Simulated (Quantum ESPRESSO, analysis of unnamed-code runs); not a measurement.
# LiCl (Fm-3m):H_i (+1), modes by finite differences (Quantum ESPRESSO)

Aim: the highest vibrational modes at H_i in LiCl (Fm-3m), charge +1, from forces under small displacements. Model: a cell of 54 host atoms with 1 H put in.

Main program and level: Quantum ESPRESSO 7.5; Quantum ESPRESSO plane-wave DFT, PBE, JTH 2.0 PBE potentials; relaxation and finite-displacement force constants of a defect supercell.

**1. Starting point**

The cell holds 55 atoms: 27 Li, 27 Cl and 1 H. Cell: a = 10.911 Å, b = 10.911 Å, c = 10.911 Å, α = 60.0°, β = 60.0°, γ = 60.0°. It derives from LiCl. Nearest the centre at fractional (0.417, 0.583, 0.583): H55 at 0.03 Å, Li35 at 1.29 Å, Cl28 at 1.29 Å, Cl34 at 2.85 Å, Cl16 at 2.85 Å, Li47 at 2.86 Å, Li51 at 2.87 Å, Li29 at 2.88 Å. The cell carries charge +1.

The host's cell was relaxed beforehand at this level; the supercell's shortest repeat is 10.9 Å, and it is sampled at the zone centre.

**2. Relaxation**

Harmonic modes want a structure without forces; the start is slightly displaced and has no symmetry.

Input file pw.in:

```
&CONTROL
  calculation = 'relax'
  prefix = 'pwscf'
  outdir = './tmp'
  pseudo_dir = './pseudo'
  tprnfor = .true.
  disk_io = 'low'
  nstep = 90
  forc_conv_thr = 0.00047
  etot_conv_thr = 0.0001
/
&SYSTEM
  ibrav = 0
  nat = 55
  ntyp = 3
  ecutwfc = 40
  ecutrho = 240
  nbnd = 143
  occupations = 'smearing'
  smearing = 'fd'
  degauss = 0.00073499
  tot_charge = 1
  nosym = .true.
/
&ELECTRONS
  conv_thr = 6d-08
  electron_maxstep = 100
  mixing_beta = 0.5
/
&IONS
  ion_dynamics = 'bfgs'
/
ATOMIC_SPECIES
Li     6.9400 Li.GGA_PBE-JTH.UPF
Cl    35.4500 Cl.GGA_PBE-JTH.UPF
H      1.0080 H.GGA_PBE-JTH.UPF
CELL_PARAMETERS angstrom
   0.0000000000    7.7150124593    7.7150124593
   7.7150124593    0.0000000000    7.7150124593
   7.7150124593    7.7150124593    0.0000000000
ATOMIC_POSITIONS crystal
Li     0.0000227260   -0.0005557216    0.0005581134
Cl     0.1661264289    0.1652788845    0.1663229057
Li     0.0007659078   -0.0017228859    0.3351731541
Cl     0.1680929806    0.1659342343    0.4995260670
Li    -0.0010354495    0.0009785763    0.6658930432
Cl     0.1642391267    0.1682044821    0.8331473690
Li    -0.0011957693    0.3309482885   -0.0013114290
Cl     0.1659267868    0.5012672887    0.1649422994
Li    -0.0027807231    0.3312208179    0.3357506138
Cl     0.1672533484    0.4996336205    0.4993190197
Li     0.0000718049    0.3313590317    0.6656659846
Cl     0.1676992650    0.4973973433    0.8343633991
Li     0.0003240220    0.6652079730    0.0013954630
Cl     0.1669446453    0.8331793631    0.1666034591
Li     0.0025858864    0.6667226880    0.3308954834
Cl     0.1691221534    0.8311099020    0.4992153778
Li     0.0033092753    0.6648394234    0.6672467238
Cl     0.1684655893    0.8326556460    0.8316792897
Li     0.3341160687   -0.0009120624    0.0005450206
Cl     0.5000929481    0.1652600546    0.1693705823
Li     0.3328091821    0.0007715943    0.3329566936
Cl     0.5004002232    0.1658849872    0.4984734631
Li     0.3322862809   -0.0015262314    0.6699403299
Cl     0.4994644785    0.1633284035    0.8351266041
Li     0.3349110021    0.3341996301   -0.0017668200
Cl     0.4986534112    0.5006299809    0.1673770670
Li     0.3346415294    0.3311929449    0.3349872765
Cl     0.5005205750    0.4992446157    0.5001649503
Li     0.3324309002    0.3342133657    0.6654030622
Cl     0.5021997348    0.4990700399    0.8334008556
Li     0.3336761601    0.6656630446    0.0009566805
Cl     0.4995390705    0.8349285105    0.1671170980
Li     0.3332841136    0.6634335765    0.3340565897
Cl     0.5008077671    0.8307758718    0.4986002503
Li     0.3345475057    0.6638354071    0.6698168877
Cl     0.5012855075    0.8330063725    0.8324471848
Li     0.6673208510    0.0007115872   -0.0010545667
Cl     0.8317460727    0.1680999782    0.1662441914
Li     0.6658598640    0.0013119978    0.3320899424
Cl     0.8352997292    0.1650750193    0.4999235558
Li     0.6658899881    0.0005460701    0.6662942317
Cl     0.8345282555    0.1661771998    0.8299386594
Li     0.6678614921    0.3287436401    0.0004512027
Cl     0.8325330322    0.5023148634    0.1658231007
Li     0.6662596964    0.3361689751    0.3307522949
Cl     0.8316015523    0.5011992163    0.5016038391
Li     0.6669420726    0.3351938671    0.6644953098
Cl     0.8330401437    0.4987508141    0.8335269954
Li     0.6672552113    0.6685221932   -0.0030727762
Cl     0.8344350818    0.8322574913    0.1674429222
Li     0.6664795191    0.6657645787    0.3328853194
Cl     0.8326692246    0.8334143159    0.4999344920
Li     0.6688304217    0.6677188316    0.6629341923
Cl     0.8332890681    0.8340334491    0.8313281648
H      0.4136827355    0.5859118435    0.5834902613
K_POINTS gamma
```

Launch:

```console
> OMP_NUM_THREADS=1 mpirun -n 4 pw.x -in pw.in > pw.out
```

The program printed:

```text
[shortened: banners, details of potentials and solvers, and blank lines are left out]
     file Li.GGA_PBE-JTH.UPF: wavefunction(s)  1S 2S 0S 2P 0P renormalized
     file Cl.GGA_PBE-JTH.UPF: wavefunction(s)  3S 0S 3P 0P renormalized
     file H.GGA_PBE-JTH.UPF: wavefunction(s)  1S 0S 0P renormalized
     gamma-point specific algorithms are used
     bravais-lattice index     =            0
     lattice parameter (alat)  =      20.6182  a.u.
     unit-cell volume          =    6197.7848 (a.u.)^3
     number of atoms/cell      =           55
     number of atomic types    =            3
     number of electrons       =       270.00
     number of Kohn-Sham states=          143
     kinetic-energy cutoff     =      40.0000  Ry
     charge density cutoff     =     240.0000  Ry
     scf convergence threshold =      6.0E-08
     mixing beta               =       0.5000
     number of iterations used =            8  plain     mixing
     energy convergence thresh.=      1.0E-04
     force convergence thresh. =      4.7E-04
     Exchange-correlation= SLA PW PBX PBC
                           (   1   4   3   4   0   0   0)
     nstep                     =           90
     crystal axes: (cart. coord. in units of alat)
               a(1) = (   0.000000   0.707107   0.707107 )
               a(2) = (   0.707107   0.000000   0.707107 )
               a(3) = (   0.707107   0.707107   0.000000 )
     PseudoPot. # 1 for Li read from file:
     Li.GGA_PBE-JTH.UPF
     Pseudo is Projector augmented-wave + core cor, Zval =  3.0
     Shape of augmentation charge: BESSEL
     PseudoPot. # 2 for Cl read from file:
     Cl.GGA_PBE-JTH.UPF
     Pseudo is Projector augmented-wave + core cor, Zval =  7.0
     Shape of augmentation charge: SINC**2
     PseudoPot. # 3 for H  read from file:
     H.GGA_PBE-JTH.UPF
     Pseudo is Projector augmented-wave + core cor, Zval =  1.0
     Shape of augmentation charge: SINC**2
     atomic species   valence    mass     pseudopotential
     Li                3.00     6.94000     Li( 1.00)
     Cl                7.00    35.45000     Cl( 1.00)
     H                 1.00     1.00800     H ( 1.00)
     No symmetry found
     site n.     atom                  positions (alat units)
         1        Li     tau(   1) = (   0.0000017   0.0004107  -0.0003769  )
         2        Cl     tau(   2) = (   0.2344779   0.2350772   0.2343389  )
         3        Li     tau(   3) = (   0.2357849   0.2375448  -0.0006767  )
         4        Cl     tau(   4) = (   0.4705515   0.4720780   0.2361929  )
[...]
number of k points=     1  Fermi-Dirac smearing, width (Ry)=  0.0007
                       cart. coord. in units 2pi/alat
        k(    1) = (   0.0000000   0.0000000   0.0000000), wk =   2.0000000
     Dense  grid:   194400 G-vectors     FFT dimensions: ( 108, 108, 108)
     Smooth grid:   106024 G-vectors     FFT dimensions: (  90,  90,  90)
     Check: negative core charge=   -0.000009
     starting charge     270.8753, renormalised to     270.0000
     Checking if some PAW data can be deallocated...
     Self-consistent Calculation
     iteration #  1     ecut=    40.00 Ry     beta= 0.50
     total energy              =   -2556.30851754 Ry
     estimated scf accuracy    <       0.96872313 Ry
     iteration #  2     ecut=    40.00 Ry     beta= 0.50
     total energy              =   -2556.46932977 Ry
     estimated scf accuracy    <       0.06089764 Ry
     iteration #  3     ecut=    40.00 Ry     beta= 0.50
     total energy              =   -2556.47847216 Ry
     estimated scf accuracy    <       0.01561642 Ry
[...]
estimated scf accuracy    <       0.00001652 Ry
     iteration #  7     ecut=    40.00 Ry     beta= 0.50
     total energy              =   -2556.46802441 Ry
     estimated scf accuracy    <       0.00000166 Ry
     iteration #  8     ecut=    40.00 Ry     beta= 0.50
     total energy              =   -2556.46802230 Ry
     estimated scf accuracy    <       0.00000046 Ry
     iteration #  9     ecut=    40.00 Ry     beta= 0.50
     End of self-consistent calculation
          k = 0.0000 0.0000 0.0000 ( 13235 PWs)   bands (ev):
   -43.4580 -42.4654 -42.2568 -42.2493 -42.1894 -42.1663 -41.6755 -41.6594
   -41.6454 -41.6076 -41.6013 -41.5990 -41.5983 -41.5979 -41.5972 -41.5959
   -41.5941 -41.5905 -41.5885 -41.5810 -41.5692 -41.5622 -41.5561 -41.5396
   -41.5350 -41.5192 -41.4931 -15.8476 -11.5398 -11.3046 -11.3038 -11.2602
[...]
the Fermi energy is     2.4318 ev
!    total energy              =   -2556.46802184 Ry
     total all-electron energy =     -2556.468022 Ry
     estimated scf accuracy    <       0.00000005 Ry
     smearing contrib. (-TS)   =       0.00000000 Ry
     internal energy E=F+TS    =   -2556.46802184 Ry
     The total energy is F=E-TS. E is the sum of the following terms:
     one-electron contribution =    -295.66448642 Ry
     hartree contribution      =     189.64435706 Ry
     xc contribution           =    -291.38912757 Ry
     ewald contribution        =    -866.17191171 Ry
     one-center paw contrib.   =   -1292.88685320 Ry
     convergence has been achieved in   9 iterations
     Forces acting on atoms (cartesian axes, Ry/au):
     atom    1 type  1   force =     0.00049144    0.00013057   -0.00026159
     atom    2 type  2   force =     0.00226663    0.00029340    0.00077499
     atom    3 type  1   force =    -0.00412261   -0.00550014    0.00003899
     atom    4 type  2   force =    -0.00033858   -0.00104083   -0.00075743
[...]
Total force =     0.280532     Total SCF correction =     0.000198
     BFGS Geometry Optimization
     Energy error            =      7.9E-02 Ry
     Gradient error          =      2.0E-01 Ry/Bohr
     number of scf cycles    =   1
     number of bfgs steps    =   0
     energy             new  =   -2556.4680218420 Ry
     new trust radius        =       0.1956906013 bohr
     new conv_thr            =       0.0000000600 Ry
ATOMIC_POSITIONS (crystal)
Li               0.0000013785       -0.0005523168        0.0005884169
Cl               0.1660853351        0.1653731357        0.1663841242
Li               0.0007200023       -0.0016743058        0.3348418019
Cl               0.1680429206        0.1659323416        0.4995047360
[...]
Check: negative core charge=   -0.000009
     Self-consistent Calculation
[...]
k = 0.0000 0.0000 0.0000 ( 13235 PWs)   bands (ev):
[...]
the Fermi energy is     2.5754 ev
!    total energy              =   -2556.65389492 Ry
[...]
convergence has been achieved in   6 iterations
     Forces acting on atoms (cartesian axes, Ry/au):
[...]
Total force =     0.002114     Total SCF correction =     0.000022
[...]
number of scf cycles    =  61
     number of bfgs steps    =  60
     energy             old  =   -2556.6538786234 Ry
     energy             new  =   -2556.6538949191 Ry
     CASE: energy            _new < energy            _old
     new trust radius        =       0.0068999962 bohr
[...]
ATOMIC_POSITIONS (crystal)
[...]
Self-consistent Calculation
     iteration #  1     ecut=    40.00 Ry     beta= 0.50
     total energy              =   -2556.65390651 Ry
     estimated scf accuracy    <       0.00000288 Ry
     iteration #  2     ecut=    40.00 Ry     beta= 0.50
     total energy              =   -2556.65390730 Ry
     estimated scf accuracy    <       0.00000032 Ry
     iteration #  3     ecut=    40.00 Ry     beta= 0.50
     total energy              =   -2556.65390744 Ry
     estimated scf accuracy    <       0.00000006 Ry
     iteration #  4     ecut=    40.00 Ry     beta= 0.50
     total energy              =   -2556.65390746 Ry
     estimated scf accuracy    <          7.1E-09 Ry
     iteration #  5     ecut=    40.00 Ry     beta= 0.50
     End of self-consistent calculation
          k = 0.0000 0.0000 0.0000 ( 13235 PWs)   bands (ev):
   -41.8695 -41.8606 -41.8402 -41.8273 -41.8188 -41.8140 -41.7634 -41.7418
   -41.7399 -41.7379 -41.7372 -41.7171 -41.7170 -41.7137 -41.7125 -41.6970
   -41.6940 -41.6852 -41.6843 -41.6838 -41.6834 -41.6829 -41.6823 -41.6821
   -41.6814 -41.6425 -41.6413 -12.7512 -11.8106 -11.5570 -11.2636 -11.2340
[...]
the Fermi energy is     2.5751 ev
!    total energy              =   -2556.65390746 Ry
     total all-electron energy =     -2556.653907 Ry
     estimated scf accuracy    <          4.0E-10 Ry
     smearing contrib. (-TS)   =       0.00000000 Ry
     internal energy E=F+TS    =   -2556.65390746 Ry
     The total energy is F=E-TS. E is the sum of the following terms:
     one-electron contribution =    -297.83979209 Ry
     hartree contribution      =     190.95488206 Ry
     xc contribution           =    -291.46274281 Ry
     ewald contribution        =    -865.41440710 Ry
     one-center paw contrib.   =   -1292.89184751 Ry
     convergence has been achieved in   5 iterations
     Forces acting on atoms (cartesian axes, Ry/au):
     atom    1 type  1   force =    -0.00024665    0.00005078    0.00003970
     atom    2 type  2   force =     0.00014402   -0.00011445    0.00014842
     atom    3 type  1   force =    -0.00003580    0.00016591   -0.00007782
     atom    4 type  2   force =     0.00013921   -0.00001423    0.00013682
[...]
Total force =     0.001933     Total SCF correction =     0.000036
     Energy error            =      1.3E-05 Ry
     Gradient error          =      4.6E-04 Ry/Bohr
     bfgs converged in  62 scf cycles and  61 bfgs steps
     (criteria: energy <  1.0E-04 Ry, force <  4.7E-04 Ry/Bohr)
     End of BFGS Geometry Optimization
     Final energy             =   -2556.6539074606 Ry
Begin final coordinates
ATOMIC_POSITIONS (crystal)
Li               0.0003297116       -0.0007642149        0.0013409670
Cl               0.1665648393        0.1585911123        0.1731372703
Li              -0.0103729697        0.0102944985        0.3208935703
Cl               0.1666564586        0.1586458044        0.5037428193
[...]
End final coordinates
   JOB DONE.
```

Elapsed: 22 min, on 4 MPI ranks of Arm Neoverse V1, shared host; peak memory 0.85 GiB; 86 min of CPU time.

Step by step (22 of 62):

```csv
step,energy less that of the first step (eV)
0,0.0000
3,-1.7247
6,-1.9804
9,-2.0705
12,-2.1069
15,-2.1272
17,-2.1494
20,-2.2147
23,-2.2984
26,-2.3486
29,-2.4197
32,-2.4686
35,-2.5031
38,-2.5137
41,-2.5200
44,-2.5228
46,-2.5243
49,-2.5255
52,-2.5268
55,-2.5277
58,-2.5286
61,-2.5291
```

The atoms that moved most (Å):

```csv
atom,dx,dy,dz,length
H55,-0.061,-1.206,-0.002,1.208
Li35,0.299,0.279,0.013,0.409
Li33,-0.273,-0.289,0.024,0.398
Cl16,-0.198,0.224,-0.006,0.299
Li47,0.025,0.206,-0.017,0.208
Cl28,0.152,-0.140,-0.005,0.207
Li5,0.192,0.050,-0.001,0.199
Li3,-0.017,-0.196,0.007,0.197
```

First to last step the energy falls by 2.529 eV; the largest move, 1.21 Å, is that of H55.

**3. Displaced atoms**

Forces at +u and −u give one row of force constants by a central difference; the threshold is tighter, since small differences of forces are read.

5 atoms, the light atom and those nearest to it (Cl16, Cl28, Li33, Li35 and H55) are moved by ±0.015 Å along x, y and z, one at a time: 30 runs. The first:

Input file pw.in:

```
&CONTROL
  calculation = 'scf'
  prefix = 'pwscf'
  outdir = './tmp'
  pseudo_dir = './pseudo'
  tprnfor = .true.
  disk_io = 'low'
/
&SYSTEM
  ibrav = 0
  nat = 55
  ntyp = 3
  ecutwfc = 40
  ecutrho = 240
  nbnd = 143
  occupations = 'smearing'
  smearing = 'fd'
  degauss = 0.00073499
  tot_charge = 1
  nosym = .true.
/
&ELECTRONS
  conv_thr = 1d-09
  electron_maxstep = 100
  mixing_beta = 0.5
  startingpot = 'file'
  startingwfc = 'file'
/
ATOMIC_SPECIES
Li     6.9400 Li.GGA_PBE-JTH.UPF
Cl    35.4500 Cl.GGA_PBE-JTH.UPF
H      1.0080 H.GGA_PBE-JTH.UPF
CELL_PARAMETERS angstrom
   0.0000000000    7.7150124593    7.7150124593
   7.7150124593    0.0000000000    7.7150124593
   7.7150124593    7.7150124593    0.0000000000
ATOMIC_POSITIONS crystal
Li     0.0003297116   -0.0007642149    0.0013409670
Cl     0.1665648393    0.1585911123    0.1731372703
[... 9 atom lines left out ...]
Cl     0.1687244489    0.4971548617    0.8382647443
[... 3 atom lines left out ...]
Cl     0.1951103935    0.8042912928    0.5022744114
[... 11 atom lines left out ...]
Cl     0.4812703353    0.5178218525    0.5012632458
[... 5 atom lines left out ...]
Cl     0.5023667267    0.8307410359    0.5044304658
Li     0.3340954383    0.6659209454    0.7064407827
[... 19 atom lines left out ...]
H      0.3393143206    0.6600248407    0.5014999463
K_POINTS gamma
```

The program printed:

```text
[shortened: banners, details of potentials and solvers, and blank lines are left out]
[banner, memory and clock lines left out]
     file Li.GGA_PBE-JTH.UPF: wavefunction(s)  1S 2S 0S 2P 0P renormalized
     file Cl.GGA_PBE-JTH.UPF: wavefunction(s)  3S 0S 3P 0P renormalized
     file H.GGA_PBE-JTH.UPF: wavefunction(s)  1S 0S 0P renormalized
     gamma-point specific algorithms are used
     bravais-lattice index     =            0
     lattice parameter (alat)  =      20.6182  a.u.
     unit-cell volume          =    6197.7848 (a.u.)^3
     number of atoms/cell      =           55
     number of atomic types    =            3
     number of electrons       =       270.00
     number of Kohn-Sham states=          143
     kinetic-energy cutoff     =      40.0000  Ry
     charge density cutoff     =     240.0000  Ry
     scf convergence threshold =      1.0E-09
     mixing beta               =       0.5000
     number of iterations used =            8  plain     mixing
[...]
./tmp/pwscf.save/charge-density
     Checking if some PAW data can be deallocated...
     Self-consistent Calculation
     iteration #  1     ecut=    40.00 Ry     beta= 0.50
     total energy              =   -2556.64961380 Ry
     estimated scf accuracy    <       0.01627483 Ry
     iteration #  2     ecut=    40.00 Ry     beta= 0.50
[...]
total energy              =   -2556.65387180 Ry
     estimated scf accuracy    <          5.9E-09 Ry
     iteration #  9     ecut=    40.00 Ry     beta= 0.50
[...]
k = 0.0000 0.0000 0.0000 ( 13235 PWs)   bands (ev):
   -41.8765 -41.8577 -41.8432 -41.8302 -41.8154 -41.8082 -41.7632 -41.7448
[...]
the Fermi energy is     2.5741 ev
!    total energy              =   -2556.65387180 Ry
[...]
estimated scf accuracy    <          1.8E-10 Ry
[...]
convergence has been achieved in   9 iterations
     Forces acting on atoms (cartesian axes, Ry/au):
     atom    1 type  1   force =    -0.00028487    0.00004011    0.00003993
[...]
Total force =     0.004705     Total SCF correction =     0.000039
```

Elapsed: 25 s, on 4 MPI ranks; peak memory 0.67 GiB; 1.7 min of CPU time.

Force on H55 when it is itself moved (eV/Å):

```csv
move,Fx,Fy,Fz
−x,0.0529,-0.0118,-0.0016
+x,-0.0442,-0.0124,-0.0017
−y,0.0047,0.0365,-0.0016
+y,0.0041,-0.0606,-0.0016
−z,0.0042,-0.0120,0.0273
+z,0.0042,-0.0120,-0.0306
```

The 30 runs took 11 min together.

**4. The modes**

The force constants among the moved atoms are symmetrised, corrected on the diagonal by the sum over all atoms, weighted by the masses and diagonalised.

Frequencies (cm⁻¹): 69, 110, 112, 119, 123, 170, 171, 292, 295, 312, 337, 342, 729, 947, 953.

The highest, neighbours within 1.3 cm⁻¹ together:

```csv
mode (cm⁻¹),modes,mostly on,share
953,1,H55,0.95
947,1,H55,0.98
729,1,H55,0.98
342,1,2 Cl atoms,0.79
337,1,2 Li atoms,0.80
312,1,2 Li atoms,1.00
295,1,2 Li atoms,0.97
292,1,2 Li atoms,0.96
```

With one mass changed (modes that lie mostly on that atom and can be followed):

```csv
atom,new mass (u),mode (cm⁻¹),with the new mass (cm⁻¹),old over new
H55,2.014,953,690,1.380
H55,2.014,947,677,1.398
H55,2.014,729,521,1.400
```

**5. Summary of results**

```yaml
atoms_displaced: 5
highest_modes: 953, 947, 729, 342 cm⁻¹
highest_mode_lies_on: H55, share 0.95
```

**Reading.** The highest mode lies at 953 cm⁻¹, with a share of 0.95 on H55. In the relaxed cell the nearest neighbours of H55 are Cl28 at 1.55 Å, Cl16 at 1.56 Å and Li33 at 2.24 Å. A mass of 2.01 u on H55 moves the 953 cm⁻¹ mode to 690 cm⁻¹, a ratio of 1.380 against 1.414 for the atom alone on a fixed wall. The host's spectrum isn't part of this session; modes inside it are discrete here only because the other atoms are held. The runs told in this session's steps took 33 min of wall time together, on 4 MPI ranks. Limits: harmonic modes at zero temperature, one cell at the zone centre, and PBE's own bond lengths, which move frequencies by a few per cent; hydrogen in a bridge or a short hydrogen bond is strongly anharmonic, and modes on the outer displaced atoms depend on the cut.

[Logs are printed without paths, hosts, clocks, repeated set-up lines and the standing remarks that a program may print on its own settings, such as how far it seeks lower states.]

[Hosts, paths, dates, database ids (printed as entryN), source tags and the programs' standing remarks are cut or masked in the printed files.]
